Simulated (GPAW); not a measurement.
**Cu2O (Cuprite): one start, several treatments of the self-energy**

How much does the gap of Cu2O (Cuprite) depend on the approximation to the self-energy?

Main program and level: GPAW 26.7.0; PBE and many-body steps on it, plane waves.

The database entry behind the starting cell differs from later determinations by our own check (0.1 to 0.3 % short, probably kX units), so it need not match the best structure at ambient conditions.

### Step 1. Set-up

It takes space group Pn-3m (No. 224, cubic). Conventional cell: a = 4.260 Å, b = 4.260 Å, c = 4.260 Å, α = 90.00°, β = 90.00°, γ = 90.00°. Nearest to Cu lie 2 O at 1.84 Å. Nearest to O lie 4 Cu at 1.84 Å. Farther neighbours and most contacts between anions are not listed.

Structure file:

```xyz
6
Lattice="4.2600 0.0000 0.0000 0.0000 4.2600 0.0000 0.0000 0.0000 4.2600" Properties=species:S:1:pos:R:3 pbc="T T T"
Cu    1.0650    1.0650    1.0650
Cu    1.0650    3.1950    3.1950
Cu    3.1950    3.1950    1.0650
Cu    3.1950    1.0650    3.1950
O     0.0000    0.0000    0.0000
O     2.1300    2.1300    2.1300
```

The cell and positions come from the Crystallography Open Database and are kept as given unless a step says otherwise.

### Step 2. Empty states on the mesh, 4×4×4 mesh, 332 bands

This step: GPAW 26.7.0; DFT, PBE, plane waves, PAW.

The sums over transitions need many empty states on a uniform mesh; this step solves for them.

Input file run.py:

```python
import json
import numpy as np
from gpaw.mpi import world
from gpaw import GPAW

calc = GPAW('gs.gpw').fixed_density(kpts={'size': (4, 4, 4), 'gamma': True},
    parallel={'domain': 1, 'band': 1},
    txt='nscf.txt')
calc.diagonalize_full_hamiltonian(nbands=332)
calc.write('full.gpw', mode='all')
res = {}
kpts = calc.get_ibz_k_points()
res['kpts'] = kpts
res['eigenvalues'] = [calc.get_eigenvalues(kpt=k) for k in range(len(kpts))]
res['n_electrons'] = calc.get_number_of_electrons()

if world.rank == 0:
    with open('result.json', 'w') as f:
        json.dump(res, f, default=lambda x: x.tolist())
```

Run with:

```sh
$ mpirun -n 4 gpaw python run.py
```

Numbers of over 12 decimals in the logs are rounded to 6 here.

The log of the run:

```text
Diagonalizing LCAO Hamiltonian
Converting LCAO to pw mode
convergence criteria:
- Maximum integral of absolute [eigenst]ate change: 4e-08 eV^2 / valence electron
maximum number of iterations: 100

SCF iterations
|iter     |     time |      energy | eigst |  dens |
|iter:   1|  |             | +0.54 |       |
|iter:   2|  |             | -0.85 |       |
|iter:   3|  |             | -1.85 |       |
[...]
|iter:   9|  |             | -6.27 |       |
|iter:  10|  |             | -6.87 |       |
|iter:  11|  |             | -7.51c|       |
SCF steps: 11
  __  _  _
 | _ |_)|_||  |
 |__||  | ||/\| - 26.7.0

Input parameters:
  mode=PW(ecut=600.0),
  convergence={'density': 1e-06, 'bands': -3},
  gpts=array([25, 25, 25]),
  kpts=MonkhorstPack(size=(4, 4, 4), gamma=True),
  maxiter=100,
  nbands=37,
  occupations=Occupations(name='fermi-dirac', width=0.001, fixmagmom=False),
  parallel={'domain': 1, 'band': 1},
  xc=XC(name='PBE')
Matrix size: 2561x2561
# Writing to full.gpw (mode='all')
  [... matrices ...]

timing:  # [seconds]
  Total: 16.708  # ━━━━━━━━━━━━━━━━━━━━━━━━━━━━━━━━━━━━━━━━━━━━━━━━━━━━━━━━━━
```

Run time: 20 s. Hardware: 4 MPI ranks of AMD EPYC 9R45, shared host; peak memory 2.9 GiB; 81 s of CPU time.

Numbers from this step:

```yaml
gap: 0.5438 eV
k_of_the_valence_top: 0, 0, 0
k_of_the_conduction_bottom: 0, 0, 0
least_direct_gap: 0.5438 eV
k_points_computed: 10
lowest_point_of_the_top_converged_band_above_the_valence_top: 133.0171 eV
```

On this mesh the gap is 0.544 eV.

### Step 3. G0W0, Godby-Needs plasmon pole

Now the one-shot GW correction: screening in the RPA, then the self-energy of the levels asked for.

This step: G0W0 with a vertex from the rALDA kernel on PBE, plane waves, PAW.

Input file run.py:

```python
import json
import numpy as np
from gpaw.mpi import world
from gpaw.response.g0w0 import G0W0

gw = G0W0('full.gpw',
    filename='gw',
    kpts=[0],
    bands=(26, 30),
    ecut=150,
    nbands=322,
    integrate_gamma='WS',
    ppa=True,
    xc='rALDA',
    fxc_mode=None,
    fxc_modes=['GWP', 'GWS', 'GWG'],
    do_GW_too=True)
gw.calculate()
res = {mode: {k: v for k, v in r.items() if k != 'sigma_eskwn'}
       for mode, r in gw.all_results.items()}

if world.rank == 0:
    with open('result.json', 'w') as f:
        json.dump(res, f, default=lambda x: x.tolist())
```

Run with:

```sh
$ mpirun -n 4 gpaw python run.py
```

The log of the run:

```text
Using integrator: PointIntegrator
FrequencyGridDescriptor(from 0.000+0.000j to 0.000+27.211j eV, 2 points)
Nonperiodic BCs:  [False False False]
Using integrator: PointIntegrator
FrequencyGridDescriptor(from 0.000+0.000j to 0.000+27.211j eV, 2 points)
Nonperiodic BCs:  [False False False]
  ___  _ _ _
 |   || | | |
 | | || | | |
 |__ ||_____|
 |___|

BZ k-points: Symmetries present (total): 24

  [... matrices ...]
64 k-points: 4 x 4 x 4 Monkhorst-Pack grid + [1/8,1/8,1/8]
10 k-points in the irreducible part of the Brillouin zone
       k-points in crystal coordinates                weights
   0:     0.00000000    0.00000000    0.00000000          1/64
   1:     0.25000000    0.00000000    0.00000000          6/64
   2:     0.25000000    0.25000000    0.00000000         12/64
   3:     0.25000000    0.25000000    0.25000000          8/64
   4:     0.50000000    0.00000000    0.00000000          3/64
   5:     0.50000000    0.25000000    0.00000000         12/64
   6:     0.50000000    0.25000000    0.25000000         12/64
   7:     0.50000000    0.50000000    0.00000000          3/64
   8:     0.50000000    0.50000000    0.25000000          6/64
   9:     0.50000000    0.50000000    0.50000000          1/64

Distributing spins, k-points and bands (1 x 1 x 4) over 4 processes
Number of blocks: 1

Quasi particle states:
k-points (IBZ indices): [0]
Band range: (26, 30)
  [... matrices ...]
Computational parameters:
Plane wave cut-off: 150 eV
Number of bands: 322
Coulomb cutoff: None
Broadening: 0.1 eV

fxc modes: GW, GWG, GWP, GWS
Kernel: rALDA
Using Godby-Needs plasmon-pole approximation:
  Fitting energy: i*E0, E0 = 1.000 Hartree
Summing all q:

Calculating screened Coulomb potential
No Coulomb truncation
FrequencyGridDescriptor(from 0.000+0.000j to 0.000+27.211j eV, 2 points)
Removing empty qpoint cache files...

Calculating chi0 body with:
    Ground state adapter containing:
    Number of spins: 1
    Number of kpoints: 64
    Number of irreducible kpoints: 10
    Number of completely occupied states: 28
    Number of partially occupied states: 28
    Occupied states memory: 6.675720 M / cpu

    Linear response parametrization:
    q_c: [0.0, 0.0, 0.0]
    Number of frequency points: 2
    Planewave cutoff: 150.0
    Number of bands: 322
    Number of planewaves: 341
    Broadening (eta): 1e-06
    comm.size: 4
    kncomm.size: 4
    blockcomm.size: 1

    Memory estimate of potentially large arrays:
        chi0_wGG: 3.548615 M / cpu
Integrating chi0 body.

Symmetries of q_c:
    Direct symmetries (Uq -> q): 24
    Indirect symmetries (TUq -> q): 24
In total 48 allowed symmetries.

  [... matrices ...]
10 groups of equivalent kpoints. 84.375% reduction.

Integral kind: response function
Integrating chi0 head and wings.

Symmetries of q_c:
    Direct symmetries (Uq -> q): 24
    Indirect symmetries (TUq -> q): 24
In total 48 allowed symmetries.

  [... matrices ...]
10 groups of equivalent kpoints. 84.375% reduction.

Integral kind: response function wings
Calculating rALDA kernel at 150.0 eV cutoff
q point 0 complete
q point 1 complete
q point 2 complete
q point 3 complete
q point 4 complete
q point 5 complete
q point 6 complete
q point 7 complete
q point 8 complete
q point 9 complete

Calculating chi0 body with:
    Ground state adapter containing:
[... the further q-points ...]

Results:
f:      Occupation numbers
eps:     KS-eigenvalues [eV]
vxc:     KS vxc [eV]
exx:     Exact exchange [eV]
sigma:   Self-energies [eV]
dsigma:  Self-energy derivatives
Z:       Renormalization factors
qp:      QP-energies [eV]

k-point 0 (0): (0.000, 0.000, 0.000)                GWP
band       f     eps     vxc     exx   sigma  dsigma       Z      qp
                                                                  GWP
  26   1.000   5.354 -34.692 -41.236   6.589  -0.426   0.701   5.386
  27   1.000   5.354 -34.692 -41.236   6.589  -0.426   0.701   5.386
  28   0.000   5.898 -33.434 -31.332  -0.916  -0.405   0.712   6.741
  29   0.000   6.580 -10.293  -6.943  -3.623  -0.251   0.799   6.361
                                                                  GWS
  26   1.000   5.354 -34.692 -41.236   6.231  -0.383   0.723   5.128
  27   1.000   5.354 -34.692 -41.236   6.231  -0.383   0.723   5.128
[...]
GWG
[...]
GW
[...]
27   1.000   5.354 -34.692 -41.236   6.337  -0.401   0.714   5.207
  28   0.000   5.898 -33.434 -31.332  -1.042  -0.381   0.724   6.665
  29   0.000   6.580 -10.293  -6.943  -3.476  -0.238   0.808   6.477
```

Run time: 10 min. Hardware: 4 MPI ranks; peak memory 8.1 GiB.

Numbers from this step:

| Property | Result |
| --- | --- |
| gap with the vertex in the polarisability | 0.9748 eV |
| gap with the vertex in the self-energy | 1.524 eV |
| gap with the vertex in both | 1.420 eV |
| G0W0 gap on the points computed | 1.270 eV |
| least direct G0W0 gap on the computed points | 1.270 eV |
| Z at the valence top | 0.7139 |
| Z at the conduction bottom | 0.8079 |
| starting gap on the mesh | 0.5438 eV |
| k of the valence top | 0, 0, 0 |
| k of the conduction bottom | 0, 0, 0 |

The gap on the mesh goes from 0.54 eV to 1.27 eV, a correction of +0.73 eV.

### Step 4. G0W0 with rALDA vertex

run.py, as its differences from that of step 3:

```diff
@@ -9,4 +9,4 @@
     bands=(26, 30),
-    ecut=150,
-    nbands=322,
+    ecut=90,
+    nbands=149,
     integrate_gamma='WS',
@@ -14,5 +14,3 @@
     xc='rALDA',
-    fxc_mode=None,
-    fxc_modes=['GWP', 'GWS', 'GWG'],
-    do_GW_too=True)
+    fxc_mode='GWG')
 gw.calculate()
```

Run with:

```sh
$ mpirun -n 4 gpaw python run.py
```

The log of the run:

```text
Using integrator: PointIntegrator
FrequencyGridDescriptor(from 0.000+0.000j to 0.000+27.211j eV, 2 points)
Nonperiodic BCs:  [False False False]
Using integrator: PointIntegrator
FrequencyGridDescriptor(from 0.000+0.000j to 0.000+27.211j eV, 2 points)
Nonperiodic BCs:  [False False False]
  ___  _ _ _
 |   || | | |
 | | || | | |
 |__ ||_____|
 |___|

BZ k-points: Symmetries present (total): 24

  [... matrices ...]
64 k-points: 4 x 4 x 4 Monkhorst-Pack grid + [1/8,1/8,1/8]
10 k-points in the irreducible part of the Brillouin zone
       k-points in crystal coordinates                weights
   0:     0.00000000    0.00000000    0.00000000          1/64
   1:     0.25000000    0.00000000    0.00000000          6/64
   2:     0.25000000    0.25000000    0.00000000         12/64
[...]
8:     0.50000000    0.50000000    0.25000000          6/64
   9:     0.50000000    0.50000000    0.50000000          1/64

Distributing spins, k-points and bands (1 x 1 x 4) over 4 processes
Number of blocks: 1

Quasi particle states:
k-points (IBZ indices): [0]
Band range: (26, 30)
  [... matrices ...]
Computational parameters:
Plane wave cut-off: 90 eV
Number of bands: 149
Coulomb cutoff: None
Broadening: 0.1 eV

fxc modes: GWG
Kernel: rALDA
Using Godby-Needs plasmon-pole approximation:
  Fitting energy: i*E0, E0 = 1.000 Hartree
Summing all q:

Calculating screened Coulomb potential
No Coulomb truncation
FrequencyGridDescriptor(from 0.000+0.000j to 0.000+27.211j eV, 2 points)
Removing empty qpoint cache files...

Calculating chi0 body with:
    Ground state adapter containing:
    Number of spins: 1
    Number of kpoints: 64
    Number of irreducible kpoints: 10
    Number of completely occupied states: 28
    Number of partially occupied states: 28
    Occupied states memory: 6.675720 M / cpu

    Linear response parametrization:
    q_c: [0.0, 0.0, 0.0]
    Number of frequency points: 2
    Planewave cutoff: 90.0
    Number of bands: 149
    Number of planewaves: 147
    Broadening (eta): 1e-06
    comm.size: 4
    kncomm.size: 4
    blockcomm.size: 1

    Memory estimate of potentially large arrays:
        chi0_wGG: 0.659454 M / cpu
Integrating chi0 body.

Symmetries of q_c:
    Direct symmetries (Uq -> q): 24
    Indirect symmetries (TUq -> q): 24
In total 48 allowed symmetries.

  [... matrices ...]
10 groups of equivalent kpoints. 84.375% reduction.

Integral kind: response function
Integrating chi0 head and wings.

Symmetries of q_c:
    Direct symmetries (Uq -> q): 24
    Indirect symmetries (TUq -> q): 24
In total 48 allowed symmetries.

  [... matrices ...]
10 groups of equivalent kpoints. 84.375% reduction.

Integral kind: response function wings
Calculating rALDA kernel at 90.0 eV cutoff
q point 0 complete
q point 1 complete
q point 2 complete
[...]
q point 8 complete
q point 9 complete

Calculating chi0 body with:
    Ground state adapter containing:
    Number of spins: 1
[... the further q-points ...]

Results:
f:      Occupation numbers
eps:     KS-eigenvalues [eV]
vxc:     KS vxc [eV]
exx:     Exact exchange [eV]
sigma:   Self-energies [eV]
dsigma:  Self-energy derivatives
Z:       Renormalization factors
qp:      QP-energies [eV]

k-point 0 (0): (0.000, 0.000, 0.000)                GWG
band       f     eps     vxc     exx   sigma  dsigma       Z      qp
                                                                  GWG
  26   1.000   5.354 -34.692 -41.236   6.404  -0.396   0.717   5.254
  27   1.000   5.354 -34.692 -41.236   6.404  -0.396   0.717   5.254
  28   0.000   5.898 -33.434 -31.332  -1.046  -0.371   0.730   6.668
  29   0.000   6.580 -10.293  -6.943  -2.907  -0.223   0.818   6.942
```

Elapsed: 1.9 min, on 4 MPI ranks; peak memory 3.5 GiB; 7.8 min of CPU time.

This step gave:

| Quantity | Value |
| --- | --- |
| quasiparticle gap on the points computed | 1.414 eV |
| least direct quasiparticle gap on the computed points | 1.414 eV |
| Z at the valence top | 0.7165 |
| Z at the conduction bottom | 0.7296 |
| starting gap on the mesh | 0.5438 eV |
| k of the valence top | 0, 0, 0 |
| k of the conduction bottom | 0, 0, 0 |

Against G0W0 in GPAW (4×4×4 mesh, 322 bands, screening to 150 eV, Godby-Needs plasmon pole), the gap moves by +0.143 eV.

### Step 5. The runs together

Times are wall times on 4 MPI ranks of AMD EPYC 9R45, shared host, good to a factor of about two.

| run | mesh | bands | screening cutoff (eV) | DFT gap (eV) | gap on the mesh (eV) | direct (eV) | time |
| --- | --- | --- | --- | --- | --- | --- | --- |
| G0W0, Godby-Needs plasmon pole | 4×4×4 | 322 | 150 | 0.544 | 1.270 | 1.270 | 10 min |
| G0W0 with rALDA vertex | 4×4×4 | 149 | 90 | 0.544 | 1.414 | 1.414 | 1.9 min |

### Step 6. Results

```json
{
  "G0W0, Godby-Needs plasmon pole": "1.270 eV",
  "G0W0 with rALDA vertex": "1.414 eV",
  "known limits": "not at the basis limit; d shell near the gap, gap tends to lie low; coarse k mesh"
}
```

What this shows: G0W0 with rALDA vertex: +0.143 eV against G0W0, Godby-Needs plasmon pole, at other bands or cutoff, so not like for like. With the rALDA kernel as a vertex the gap is 0.97 eV (in the polarisability), 1.52 eV (in the self-energy) and 1.42 eV (in both), against 1.27 eV without. Bands and cutoff are finite, so the gap is not at the basis limit. The miss can reach some tenths of an eV and take either sign; the mesh is an error of its own. These stock PAW sets were not made for GW. In the G0W0 runs levels were corrected at 1 k point alone, so a gap called «on the mesh» is the least over those, and an edge elsewhere would be missed. The 4×4×4 mesh is coarse for this cell, which bears on the long-range parts of exchange and screening. A d shell, filled or nearly so, lies near the gap. One-shot GW converges very slowly in bands there, not always from below, and on a semilocal start the gap tends to come out low; starts rich in exact exchange can overshoot instead.

[Paths, hosts, dates, memory and timing lines, banners, echoed tables and standing remarks are left out of the program output.]

[Logs are printed without paths, hosts, clocks, repeated set-up lines and the standing remarks that a program may print on its own settings, such as how far it seeks lower states.]

[Runs of the session that timed out or met a known fault of the program may be left out.]

[Hosts, paths, dates, database ids (printed as entryN), source tags and the programs' standing remarks are cut or masked in the printed files.]
